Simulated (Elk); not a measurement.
**SrFeO3: spin-resolved bands and density of states**

Aim: the bands and densities of states of SrFeO3 in the lowest state of several starts.

Program: Elk 11.2.3 (patched build). Level of theory: PBE; all-electron APW+lo, Dirac cores, scalar-relativistic bands. Results are calculated unless marked as measured.

## 1. Starting point

Symmetry: Pm-3m, No. 221, cubic system. Conventional cell: a = 3.829 Å, b = 3.829 Å, c = 3.829 Å, α = 90.00°, β = 90.00°, γ = 90.00°. Nearest to Sr lie 12 O at 2.71 Å. Nearest to Fe lie 6 O at 1.91 Å. O has 2 Fe at 1.91 Å and 4 Sr at 2.71 Å nearest. Farther neighbours and most contacts between anions are not listed.

The cell comes from a database of computed structures and need not be the stable phase.

## 2. Ground-state run

Bands and densities of states are read from a converged potential, so the magnetic state comes first.

This is the lowest of the starts that converged (ferro +).

Moments are seeded by fields in the spheres (the last three columns under atoms), set against the wanted direction and reduced each loop.

Input file elk.in:

```
tasks
  0

xctype
  20

reducebf
  0.6

epsengy
  1e-05

maxscl
  100

rgkmax
  7.0

nempty
  12

swidth
  0.003

lmaxi
  3

spinpol
  .true.

sppath
  './'

avec
  7.23540945153 0.00000000000 0.00000000000
  0.00000000000 7.23540945153 0.00000000000
  0.00000000000 0.00000000000 7.23540945153

atoms
  3
  'Sr.in'
  1
  0.0000000000 0.0000000000 0.0000000000   0.000000 0.000000 0.000000
  'Fe.in'
  1
  0.5000000000 0.5000000000 0.5000000000   0.000000 0.000000 -0.600000
  'O.in'
  3
  0.0000000000 0.5000000000 0.5000000000   0.000000 0.000000 0.000000
  0.5000000000 0.0000000000 0.5000000000   0.000000 0.000000 0.000000
  0.5000000000 0.5000000000 0.0000000000   0.000000 0.000000 0.000000

ngridk
  6 6 6
```

Launch:

```
$ OMP_NUM_THREADS=2 elk
```

Numbers of over 12 decimals in the logs are rounded to 6 here.

What it wrote:

```text
┌─────────────────────────┐
│ Elk code version 11.2.3 │
└─────────────────────────┘

All units are atomic (Hartree, Bohr, etc.)

┌─────────────────────────────────────────────────┐
│ Ground-state run starting from atomic densities │
└─────────────────────────────────────────────────┘

Lattice vectors :
   7.235409452       0.000000000       0.000000000
   0.000000000       7.235409452       0.000000000
   0.000000000       0.000000000       7.235409452

Species : 1 (Sr)
 parameters loaded from : Sr.in
 name : strontium
 nuclear charge    :   -38.00000000
 electronic charge :    38.00000000
 atomic mass :    159721.4892
 muffin-tin radius :    2.600000000
 number of radial points in muffin-tin :   1193
 inner part over the whole radius :   0.9909106339E-02
 number on inner part of muffin-tin    :    847
 approximate nuclear radius :   0.8067967193E-04
 number of mesh points to nuclear radius :    415
 atomic positions (lattice), magnetic fields (Cartesian) :
  1 :   0.00000000  0.00000000  0.00000000    0.00000000  0.00000000  0.00000000

Species : 2 (Fe)
 parameters loaded from : Fe.in
 name : iron
 nuclear charge    :   -26.00000000
 electronic charge :    26.00000000
 atomic mass :    101799.2075
 muffin-tin radius :    2.038688415
 number of radial points in muffin-tin :    993
 inner part over the whole radius :   0.9910363824E-02
 number on inner part of muffin-tin    :    697
 approximate nuclear radius :   0.7160107270E-04
 number of mesh points to nuclear radius :    335
 atomic positions (lattice), magnetic fields (Cartesian) :
  1 :   0.50000000  0.50000000  0.50000000    0.00000000  0.00000000 -0.60000000

Species : 3 (O)
 parameters loaded from : O.in
 name : oxygen
 nuclear charge    :   -8.000000000
 electronic charge :    8.000000000
 atomic mass :    29165.12205
 muffin-tin radius :    1.529016311
 number of radial points in muffin-tin :    593
 inner part over the whole radius :   0.9975473927E-02
 number on inner part of muffin-tin    :    406
 approximate nuclear radius :   0.5115538663E-04
 number of mesh points to nuclear radius :    175
 atomic positions (lattice), magnetic fields (Cartesian) :
  1 :   0.00000000  0.50000000  0.50000000    0.00000000  0.00000000  0.00000000
  2 :   0.50000000  0.00000000  0.50000000    0.00000000  0.00000000  0.00000000
  3 :   0.50000000  0.50000000  0.00000000    0.00000000  0.00000000  0.00000000

Total number of atoms per unit cell :    5
Total muffin-tin volume :    154.0357206
 ratio of muffin-tin to unit cell volume :   0.4066606083

Spin treatment :
 spin-polarised
 global magnetic field (Cartesian) :    0.000000000       0.000000000       0.000000000
 collinear magnetisation in z-direction

Number of Bravais lattice symmetries :   48
Number of crystal symmetries         :   48
Crystal has inversion symmetry
Real symmetric eigensolver will be used

k-point grid :      6     6     6
k-point offset :    0.000000000       0.000000000       0.000000000
k-point set is reduced with full crystal symmetry group
Total number of k-points :       20

Muffin-tin radius times maximum |G+k| :    7.000000000
 using average radius
Maximum |G+k| for APW functions       :    3.793734710
Maximum (1/2)|G+k|²                   :    7.196211524
Maximum |G| for potential and density :    12.00000000
Constant for pseudocharge density :    8
 order of it for each species :   15  15  15
 order of it for pair densities of each species (exact exchange by exxq0 0: 15) :   15  12   5
Radial integration step length :    1

G-vector grid sizes :     28    28    28
Number of G-vectors :    11067

Maximum angular momentum used for
 APW functions            :    8
 outer part of muffin-tin :    6
 inner part of muffin-tin :    3

Number of empty states         :     60
Total number of valence states :    166
Total number of core states    :     44

Third-order local-orbitals added for an l without core states : T
Total number of local-orbitals :     55

Exchange-correlation functional :     20     0     0
 Perdew-Burke-Ernzerhof, Phys. Rev. Lett. 77, 3865 (1996)
 gradient requirement :    1
 generalised gradient approximation (GGA)

Smearing type :    3
 Fermi-Dirac
Smearing width :   0.3000000000E-02
Effective electronic temperature (K) :    947.3250744

Mixing type :    3
 Broyden mixing, J. Phys. A: Math. Gen. 17, L317 (1984)

Kohn-Sham potential initialised from atomic data

┌──────────────────────────────┐
│ Self-consistent loop started │
└──────────────────────────────┘

┌─────────────────┐
│ Loop number : 1 │
└─────────────────┘

Energies :
 Fermi                       :     0.172789
 sum of occupied eigenvalues :     -2727.6993009289
 electron kinetic            :      4785.9716462582
 core electron kinetic       :      4553.6182051186
 Coulomb                     :     -9278.2985810320
 Coulomb potential           :     -7274.7581754247
 nuclear-nuclear             :     -659.97597515106
 electron-nuclear            :     -9977.5458914934
 Hartree                     :      1359.2232856124
 Madelung                    :     -5640.9194933197
 xc potential                :     -238.73517504525
 xc effective B-field        :    -0.240853
 external B-field            :      0.000000
 exchange                    :     -182.89756455310
 correlation                 :     -3.907298
 electron entropic           :    -0.12658925274283E-02
 total energy                :     -4679.1330636601
 (external B-field energy excluded from total)

Density of states at Fermi energy :    44.11541928
 (states/Hartree/unit cell)

Estimated indirect band gap :   0.7445146014E-02
 from k-point 4 to k-point 14
Estimated direct band gap   :   0.1097829255E-01
 at k-point 3

Charges :
 core                        :    44.00000000
 valence                     :    44.00000000
 interstitial                :    6.903677144
 muffin-tins (core leakage)
  species : 1 (Sr)
   atom 1                    :    35.92256467     (  0.2927481798E-04)
  species : 2 (Fe)
   atom 1                    :    22.94113898     ( -0.2164175203E-06)
  species : 3 (O)
   atom 1                    :    7.410873069     ( -0.9383390953E-08)
   atom 2                    :    7.410873069     ( -0.9383390953E-08)
   atom 3                    :    7.410873069     ( -0.9383390953E-08)
 total in muffin-tins        :    81.09632286
 total calculated charge     :    87.99951140
 total charge                :    88.00000000
 error                       :   0.4886019381E-03

Moments :
 interstitial                :   0.2171183860
 muffin-tins
  species : 1 (Sr)
   atom 1                    :   0.6741877651E-02
  species : 2 (Fe)
   atom 1                    :    3.268098842
  species : 3 (O)
   atom 1                    :   0.5812035760E-01
   atom 2                    :   0.5812035760E-01
   atom 3                    :   0.5812035760E-01
 total in muffin-tins        :    3.449201793
 total moment                :    3.666320179

[... earlier loops left out ...]

┌──────────────────┐
│ Loop number : 21 │
└──────────────────┘

Energies :
 Fermi                       :     0.265297
 sum of occupied eigenvalues :     -2717.4112846722
 electron kinetic            :      4790.8108927626
 core electron kinetic       :      4552.9941860033
 Coulomb                     :     -9282.4997099270
 Coulomb potential           :     -7265.4612747353
 nuclear-nuclear             :     -659.97597515106
 electron-nuclear            :     -9995.0824697480
 Hartree                     :      1372.5587349721
 Madelung                    :     -5649.7690725593
 xc potential                :     -242.58845108584
 xc effective B-field        :    -0.172453
 external B-field            :      0.000000
 exchange                    :     -182.92475219391
 correlation                 :     -3.934631
 electron entropic           :    -0.16302254375756E-02
 total energy                :     -4678.5498308037
 (external B-field energy excluded from total)

Density of states at Fermi energy :    58.67932891
 (states/Hartree/unit cell)

Estimated indirect band gap :   0.4802868334E-03
 from k-point 2 to k-point 5
Estimated direct band gap   :   0.1190571932E-02
 at k-point 5

Charges :
 core                        :    44.00000000
 valence                     :    44.00000000
 interstitial                :    7.159150258
 muffin-tins (core leakage)
  species : 1 (Sr)
   atom 1                    :    36.02683672     (  0.2838804208E-04)
  species : 2 (Fe)
   atom 1                    :    24.06110104     ( -0.2164206485E-06)
  species : 3 (O)
   atom 1                    :    6.917637327     ( -0.3047634145E-08)
   atom 2                    :    6.917637327     ( -0.3047634145E-08)
   atom 3                    :    6.917637327     ( -0.3047634145E-08)
 total in muffin-tins        :    80.84084974
 total calculated charge     :    87.99966063
 total charge                :    88.00000000
 error                       :   0.3393691323E-03

Moments :
 interstitial                :   0.1626682062
 muffin-tins
  species : 1 (Sr)
   atom 1                    :   0.1274783634E-01
  species : 2 (Fe)
   atom 1                    :    2.768129471
  species : 3 (O)
   atom 1                    :   0.1406976577
   atom 2                    :   0.1406976577
   atom 3                    :   0.1406976577
 total in muffin-tins        :    3.202970280
 total moment                :    3.365638487

┌──────────────────────────────┐
│ Self-consistent loop stopped │
└──────────────────────────────┘

Wrote STATE.OUT
```

The job ended after 3.4 min (2 threads of Arm Neoverse V1, shared host; peak memory 0.25 GiB).

Spin moment in the muffin-tin sphere by atom:

| atom | spin moment in the muffin-tin sphere (μB) |
| --- | --- |
| Sr1 | 0.01 |
| Fe2 | 2.77 |
| O3 | 0.14 |
| O4 | 0.14 |
| O5 | 0.14 |

Read from the output:

- density of states at the Fermi level: 2.156 states/eV/cell
- moment between the spheres: 0.1627 μB
- magnetization: 3.366 μB
- final state: ferromagnetic

## 3. Bands and density of states

The potential is kept. Point names follow a standard table for this cell's lattice and can differ from other conventions. The density of states is interpolated from the levels on the mesh (so its value at the Fermi level can differ from the smeared one of the ground-state run), and the bands are solved anew along a path of special points.

elk.in: that of step 2 with these lines changed.

```diff
@@ -1,3 +1,7 @@
 tasks
-  0
+  10
+  20
+  15
+  33
+  73
 
@@ -45,3 +49,3 @@
   1
-  0.5000000000 0.5000000000 0.5000000000   0.000000 0.000000 -0.600000
+  0.5000000000 0.5000000000 0.5000000000   0.000000 0.000000 -0.000600
   'O.in'
@@ -54 +58,22 @@
   6 6 6
+
+wplot
+  300 60 1
+  -0.35000 0.25000
+
+plot1d
+  7 84
+  0.00000000 0.00000000 0.00000000
+  0.00000000 0.50000000 0.00000000
+  0.50000000 0.50000000 0.00000000
+  0.00000000 0.00000000 0.00000000
+  0.50000000 0.50000000 0.50000000
+  0.00000000 0.50000000 0.00000000
+  0.50000000 0.50000000 0.50000000
+
+plot3d
+  0 0 0
+  1 0 0
+  0 1 0
+  0 0 1
+  20 20 20
```

Launch:

```
$ OMP_NUM_THREADS=2 elk
```

What it wrote:

```text
┌─────────────────────────────────┐
│ Elk code version 11.2.3 started │
└─────────────────────────────────┘

Info(readinput): the functional depends on the density's gradient
 muffin-tin radial points multiplied by    2.00000
 (not where nrmtscf is given)

┌───────────────────┐
│ Current task : 10 │
└───────────────────┘
Info(checkmt): changed muffin-tin radius of species 2 (Fe) from   2.4000 to   2.0387
Info(checkmt): changed muffin-tin radius of species 3 (O) from   1.8000 to   1.5290

Info(writedos):
 Total density of states written to TDOS.OUT

 Partial density of states written to PDOS_Sss_Aaaaa.OUT
 for all species and atoms

 Spin-quantisation axis :    0.000000000       0.000000000       1.000000000

 Eigenvalues of a random matrix symmetrised with the site
 symmetries in the Yₗₘ basis written to ELMIREP.OUT for all
 species and atoms. Degenerate eigenvalues correspond to
 irreducible representations of each site symmetry group

 Interstitial density of states written to IDOS.OUT

 Fermi energy is at zero in plots

 DOS units are states/Hartree/unit cell

┌───────────────────┐
│ Current task : 20 │
└───────────────────┘

Info(bandstr):
 Band structure plot written to BAND.OUT

 Fermi energy is at zero in plot

 Vertex location lines written to BANDLINES.OUT

┌───────────────────┐
│ Current task : 15 │
└───────────────────┘

Info(writelsj):
 muffin-tin L, S and J expectation values written to LSJ.OUT

┌───────────────────┐
│ Current task : 33 │
└───────────────────┘

Info(rhoplot): 3D density plot written to RHO3D.OUT

┌───────────────────┐
│ Current task : 73 │
└───────────────────┘

Info(vecplot):
 3D magnetisation density written to MAG3D.OUT

┌──────────────────┐
│ Elk code stopped │
└──────────────────┘
```

Wall time 2 min (2 threads); peak memory 0.39 GiB; 3.8 min of CPU time.

Electronic bands along the path, in eV, zero at the Fermi level; # counts the bands kept:

| point | up #11 | up #12 | up #13 | up #14 | down #10 | down #11 | down #12 | down #13 |
| --- | --- | --- | --- | --- | --- | --- | --- | --- |
| Γ | -2.10 | -1.34 | -1.34 | -1.34 | -0.72 | -0.71 | -0.71 | 0.43 |
| 0.45 of the way | -1.88 | -1.23 | -1.23 | -0.29 | -0.69 | 0.30 | 0.30 | 0.44 |
| X | -1.84 | -0.97 | -0.97 | 0.53 | -0.65 | 0.44 | 1.02 | 1.02 |
| 0.55 of the way | -1.14 | -1.11 | -1.05 | 1.86 | 0.44 | 0.96 | 0.96 | 1.16 |
| M | -1.25 | -0.97 | -0.97 | 2.74 | 0.93 | 0.93 | 1.07 | 1.29 |
| halfway | -1.55 | -1.27 | -1.14 | 0.94 | 0.34 | 0.41 | 0.51 | 1.04 |
| Γ | -2.10 | -1.34 | -1.34 | -1.34 | -0.72 | -0.71 | -0.71 | 0.43 |
| halfway | -1.60 | -1.53 | 0.89 | 0.89 | 0.50 | 0.63 | 0.63 | 2.59 |
| R | -0.89 | -0.89 | 2.74 | 2.75 | 1.30 | 1.30 | 1.30 | 4.36 |
| halfway | -1.27 | -0.99 | 0.81 | 1.92 | 0.66 | 0.98 | 1.06 | 2.54 |
| X | -1.84 | -0.97 | -0.97 | 0.53 | -0.65 | 0.44 | 1.02 | 1.02 |
| 0.47 of the way | -1.27 | -0.99 | 0.61 | 1.82 | 0.58 | 0.96 | 1.05 | 2.36 |
| R | -0.89 | -0.89 | 2.74 | 2.75 | 1.30 | 1.30 | 1.30 | 4.36 |

The density of states has structure finer than the step of the table below, so its rows give means over 0.5 eV, whole bins alone (the curve runs from -9.52 to 6.75 eV). Peaks (eV: height): up -4.95: 3.98, -2.39: 3.64, -1.31: 5.95; down -5.88: 1.12, -4.57: 3.68, -1.80: 3.67, 0.93: 5.35; Sr1 p up -5.33: 0.0538, -2.39: 0.054, -1.31: 0.0403; Sr1 p down -4.57: 0.0565, -4.24: 0.0414, -1.80: 0.0398, 0.98: 0.0129; Fe2 d up -6.20: 0.758, -4.95: 1.54, -3.76: 0.909, -1.31: 1.93.

Density of states against energy, zero at the Fermi level; means over each step; 7 of 8 lines; values in states/eV/cell:

| energy (eV) | up | down | Sr1 p up | Sr1 p down | Fe2 d up | Fe2 d down | O3 p up |
| --- | --- | --- | --- | --- | --- | --- | --- |
| -7.5 | 7.7e-5 | 0 | 0 | 0 | 0 | 0 | 1.3e-5 |
| -7.0 | 0.329 | 0.0143 | 5.3e-5 | 0 | 0.0617 | 1.5e-4 | 0.0468 |
| -6.5 | 1.57 | 0.351 | 0.00187 | 8.0e-5 | 0.491 | 0.0206 | 0.204 |
| -6.0 | 1.62 | 1.02 | 0.00658 | 6.0e-4 | 0.619 | 0.129 | 0.190 |
| -5.5 | 2.13 | 0.795 | 0.0305 | 0.00222 | 0.706 | 0.180 | 0.246 |
| -5.0 | 3.46 | 2.21 | 0.0468 | 0.0121 | 1.28 | 0.508 | 0.384 |
| -4.5 | 1.48 | 2.61 | 0.00926 | 0.0348 | 0.643 | 0.296 | 0.147 |
| -4.0 | 1.12 | 1.58 | 0.00149 | 0.0379 | 0.589 | 0.266 | 0.0963 |
| -3.5 | 0.301 | 1.52 | 8.4e-5 | 0.0245 | 0.204 | 0.292 | 0.0158 |
| -3.0 | 0.421 | 1.17 | 0.00400 | 0.0114 | 0.0391 | 0.189 | 0.0750 |
| -2.5 | 2.53 | 0.734 | 0.0330 | 0.00484 | 0.377 | 0.0678 | 0.446 |
| -2.0 | 2.62 | 2.29 | 0.0170 | 0.0279 | 0.601 | 0.157 | 0.434 |
| -1.5 | 4.40 | 2.38 | 0.0264 | 0.0172 | 1.45 | 0.103 | 0.675 |
| -1.0 | 2.68 | 1.08 | 0.0134 | 0.00195 | 0.769 | 0.0141 | 0.451 |
| -0.5 | 0.544 | 0.449 | 9.4e-4 | 2.1e-4 | 0.269 | 0.147 | 0.0595 |
| 0.0 | 0.493 | 0.905 | 4.4e-4 | 0.00109 | 0.238 | 0.638 | 0.0581 |
| 0.5 | 0.431 | 1.92 | 2.3e-4 | 0.00305 | 0.209 | 1.38 | 0.0512 |
| 1.0 | 0.511 | 3.61 | 1.4e-4 | 0.00943 | 0.250 | 2.65 | 0.0612 |
| 1.5 | 0.483 | 0.737 | 7.1e-5 | 3.3e-4 | 0.233 | 0.543 | 0.0625 |
| 2.0 | 0.561 | 0.516 | 0 | 1.0e-4 | 0.268 | 0.358 | 0.0801 |
| 2.5 | 0.316 | 0.507 | 0 | 1.0e-4 | 0.150 | 0.335 | 0.0465 |
| 3.0 | 0.00445 | 0.543 | 0 | 2.1e-5 | 0.00212 | 0.346 | 5.9e-4 |
| 3.5 | 0 | 0.592 | 0 | 0 | 0 | 0.366 | 0 |
| 4.0 | 0 | 0.445 | 0 | 0 | 0 | 0.270 | 0 |
| 4.5 | 0 | 0.0385 | 0 | 0 | 0 | 0.0232 | 0 |
| 5.0 | 0 | 0 | 0 | 0 | 0 | 0 | 0 |
| 5.5 | 0 | 0 | 0 | 0 | 0 | 0 | 0 |
| 6.0 | 0.0106 | 0.00333 | 4.6e-6 | 0 | 0 | 0 | 5.6e-5 |

## 4. What came out

```yaml
state: ferromagnetic
largest_moment: 2.77 μB
```

**Reading.** Right at the Fermi level (the table gives means over its steps) the density of states is 0.52 states/eV a cell for spin up and 1.0 for spin down. Within the window shown, the centres of the Fe2 d states of the two spins lie 2.9 eV apart, a rough measure of the splitting of the spins. The state is the lowest of the starts that converged; no opposed start was among them. These are Kohn–Sham levels without spin–orbit coupling. With a GGA and lmaxo under 10 this build's totals carry angular errors that reach some ten meV an atom in oxides, so smaller differences are in doubt.

[Logs and program files are shortened in this print: banners, set-up blocks, solver, clock and traceback lines can be left out without a mark of their own.]

[Logs are printed without paths, hosts, clocks, repeated set-up lines and the standing remarks that a program may print on its own settings, such as how far it seeks lower states.]

[Hosts, paths, dates, database ids (printed as entryN), source tags and the programs' standing remarks are cut or masked in the printed files.]

[Where a cell is said to come from a database of computed structures, the database is the Materials Project.]
